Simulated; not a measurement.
**G0W0 on several functionals: ZrSiO4 (I4_1/a)**

One-shot GW is not self-consistent; how far does the start matter for ZrSiO4 (I4_1/a)?

Main program and level: unnamed code; G0W0 on several functionals, plane waves, PAW.

Report form: the programs' logs are mostly left out.

In doubt: masses and optical values from hybrid runs of this build are listed as unsure (steps 3, 4), which bears on the screening that GW takes from such a start.

### 1. Set-up

It takes space group I4_1/a (No. 88, tetragonal). The conventional cell has a = 4.734 Å, b = 4.734 Å, c = 10.510 Å, α = 90.00°, β = 90.00°, γ = 90.00°. Nearest to Zr lie 8 O at 2.14 to 2.27 Å. Nearest to Si lie 4 O at 1.66 Å. O has 1 Si at 1.66 Å and 2 Zr at 2.14 to 2.27 Å nearest. Farther neighbours and most contacts between anions are not listed.

Geometry: measured cell, ions relaxed with LDA. The runs that relaxed it are not among those shown.

### 2. G0W0 on LDA

Now the one-shot GW correction: screening in the RPA, then the self-energy of the levels asked for. This step takes PAW set soft_1 files.

This step: G0W0 on LDA, plane waves, PAW; PAW set soft_1.

File input.yaml:

```yaml
crystal:
  lattice:
    - [-2.367, 2.367, 5.255]
    - [2.367, -2.367, 5.255]
    - [2.367, 2.367, -5.255]
  atoms:
    - { symbol: Zr, position: [0.5, 0.5, 0.0] }
    - { symbol: Zr, position: [0.25, 0.75, 0.5] }
    - { symbol: Si, position: [0.0, 0.0, 0.0] }
    - { symbol: Si, position: [0.75, 0.25, 0.5] }
    - { symbol: O, position: [0.2361083214, 0.3372749284, 0.418082144] }
    - { symbol: O, position: [0.0872749284, 0.1691927844, 0.601166607] }
    - { symbol: O, position: [0.9191927844, 0.8180261774, 0.581917856] }
    - { symbol: O, position: [0.5680261774, 0.4861083214, 0.398833393] }
    - { symbol: O, position: [0.5138916786, 0.9127250716, 0.081917856] }
    - { symbol: O, position: [0.6627250716, 0.0808072156, 0.898833393] }
    - { symbol: O, position: [0.8308072156, 0.4319738226, 0.918082144] }
    - { symbol: O, position: [0.1819738226, 0.7638916786, 0.101166607] }
kpoints:
  mp_grid: { grid: [4, 4, 4] }
hamiltonian:
  xc: lda
  pseudopotentials: { kind: paw, paw: { folder: soft_1 }, xc_functional: pbe }
scf:
  occupations: { method: fixed }
gw:
  n_empty_bands: 645
  ecut_chi: 180.0
  qp_bands: [v4, c4]
  qp_kpoints: band_edges
  screening: { model: contour_deformation }
```

The run is started by

```
$ dft run input.yaml --threads 3 --pin off --max-ram 92160MiB --backend cuda --events-out ev --progress --plain --runs-dir out --devices 1 --max-vram 13GiB
```

It took 68 s on 1 × NVIDIA H100 80GB HBM3 (shared by 6 runs) with 3 threads of AMD EPYC 7R13 (Zen 3), shared host; peak memory 2.4 GiB.

This step gave:

* bands summed: 685
* RPA ε∞ on this mesh (eigenvalues): 4.391, 4.454, 4.454
* plane waves in the screening matrix: 631
* q-points in the mesh: 64
* G0W0 gap on the mesh: 6.351 eV
* k of the valence top: 0, 0, 0
* k of the conduction bottom: 0, 0.25, -0.5
* starting gap on the mesh: 4.231 eV
* Z at the valence top: 0.7664
* Z at the conduction bottom: 0.8022
* least direct G0W0 gap on the computed points: 6.445 eV

The gap on the mesh goes from 4.23 eV to 6.35 eV, a correction of +2.12 eV. Between the two edge states, bare exchange in place of the xc potential would open the gap by 12.05 eV, and correlation takes back 9.93 eV.

### 3. G0W0 on HSE06

The same correction from a different start measures what one shot leaves open.

This step: G0W0 on HSE06, plane waves, PAW; PAW set soft_1.

input.yaml: that of step 2 with these lines changed.

```diff
@@ -21,4 +21,4 @@
 hamiltonian:
-  xc: lda
-  pseudopotentials: { kind: paw, paw: { folder: soft_1 }, xc_functional: pbe }
+  xc: hse06
+  pseudopotentials: { kind: paw, paw: { folder: soft_1 } }
 scf:
```

Wall time 3.6 min (1 × NVIDIA H100 80GB HBM3 (shared by 6 runs) with 3 threads); peak memory 3.1 GiB.

Numbers from this step:

```
bands summed                                 : 685
RPA ε∞ on this mesh (eigenvalues)            : 3.515, 3.548, 3.548
plane waves in the screening matrix          : 631
q-points in the mesh                         : 64
G0W0 gap on the mesh                         : 6.947 eV
k of the valence top                         : 0, 0, 0
k of the conduction bottom                   : 0, 0.25, -0.5
starting gap on the mesh                     : 6.081 eV
Z at the valence top                         : 0.8017
Z at the conduction bottom                   : 0.8334
least direct G0W0 gap on the computed points : 7.042 eV
```

Against the run with 4×4×4 mesh, 645 empty bands, screening to 180 eV, PAW set soft_1 files on LDA, the gap moves by +0.60 eV, while the start moved by +1.85 eV.

### 4. G0W0 on PBE0

This step: G0W0 on PBE0, plane waves, PAW; PAW set soft_1.

input.yaml: that of step 3 with these lines changed.

```diff
@@ -21,3 +21,3 @@
 hamiltonian:
-  xc: hse06
+  xc: pbe0
   pseudopotentials: { kind: paw, paw: { folder: soft_1 } }
```

Wall time 4 min (1 × NVIDIA H100 80GB HBM3 (shared by 6 runs) with 3 threads); peak memory 3.1 GiB; 5.7 min of CPU time.

Numbers from this step:

| Quantity | Value |
| --- | --- |
| bands summed | 685 |
| RPA ε∞ on this mesh (eigenvalues) | 3.361, 3.392, 3.392 |
| plane waves in the screening matrix | 631 |
| G0W0 gap on the mesh | 7.181 eV |
| k of the valence top | 0, 0, 0 |
| k of the conduction bottom | 0, 0.25, -0.5 |
| starting gap on the mesh | 6.855 eV |
| least direct G0W0 gap on the computed points | 7.280 eV |

Against the run with 4×4×4 mesh, 645 empty bands, screening to 180 eV, PAW set soft_1 files on HSE06, the gap moves by +0.23 eV, while the start moved by +0.77 eV.

### 5. The starts together

All on the 4×4×4 mesh with 645 empty bands and screening to 180 eV. Times are wall times on 1 × NVIDIA H100 80GB HBM3 (shared by 6 runs) with 3 threads of AMD EPYC 7R13 (Zen 3), shared host, good to a factor of about two.

| start | starting gap (eV) | shift (eV) | G0W0 gap (eV) | RPA ε∞ (harmonic mean) | Z (valence, conduction) | time |
| --- | --- | --- | --- | --- | --- | --- |
| LDA | 4.23 | +2.12 | 6.35 | 4.43 | 0.77, 0.80 | 68 s |
| HSE06 | 6.08 | +0.87 | 6.95 | 3.54 | 0.80, 0.83 | 3.6 min |
| PBE0 | 6.85 | +0.33 | 7.18 | 3.38 | 0.81, 0.84 | 4 min |

How the two edges are built up, in eV (the quasiparticle level is the starting level plus Σx plus Σc less Vxc):

| run | edge | start | Σx | Σc | Vxc | Z | QP |
| --- | --- | --- | --- | --- | --- | --- | --- |
| LDA | valence top | 9.75 | -26.72 | 4.53 | -21.40 | 0.77 | 8.97 |
| LDA | conduction bottom | 13.98 | -11.10 | -5.40 | -17.84 | 0.80 | 15.32 |
| HSE06 | valence top | 8.91 | -26.88 | 4.13 | -22.56 | 0.80 | 8.71 |
| HSE06 | conduction bottom | 14.99 | -10.72 | -5.00 | -16.38 | 0.83 | 15.66 |
| PBE0 | valence top | 8.52 | -26.89 | 4.00 | -22.97 | 0.81 | 8.59 |
| PBE0 | conduction bottom | 15.37 | -10.70 | -4.88 | -15.97 | 0.84 | 15.77 |

For a hybrid start, Vxc holds its share of exact exchange.

### 6. Outcome

- G0W0@LDA: 6.35 eV (start 4.23 eV)
- G0W0@HSE06: 6.95 eV (start 6.08 eV)
- G0W0@PBE0: 7.18 eV (start 6.85 eV)
- known limits: not at the basis limit; no spin-orbit coupling

**Reading.** The starting gaps span 2.62 eV and the G0W0 gaps 0.83 eV. Between LDA and PBE0, 0.83 eV of the 2.62 eV survives, 32 %. PBE0 screens less than LDA (ε∞ 3.38 against 4.43). Of the 0.83 eV by which its G0W0 gap is higher, the correlation part gives +1.06 eV, and exchange with the one-particle terms, which follow the orbitals, −0.23 eV. The smallest correction, +0.33 eV, is on PBE0, the start nearest to reproducing itself. Bands and cutoff are finite, so the gap is not at the basis limit. The miss can reach some tenths of an eV and take either sign; the mesh is an error of its own. The many-body steps are scalar-relativistic: spin-orbit coupling is not in them.

[Paths, hosts, dates, memory and timing lines, banners, echoed tables and standing remarks are left out of the program output.]

[Logs are printed without paths, hosts, clocks, repeated set-up lines and the standing remarks that a program may print on its own settings, such as how far it seeks lower states.]

[Runs of the session that timed out or met a known fault of the program may be left out.]

[Cells called generated may have been cut or substituted from an entry of the Crystallography Open Database or the Materials Project.]

[Hosts, paths, dates, database ids (printed as entryN), source tags and the programs' standing remarks are cut or masked in the printed files.]
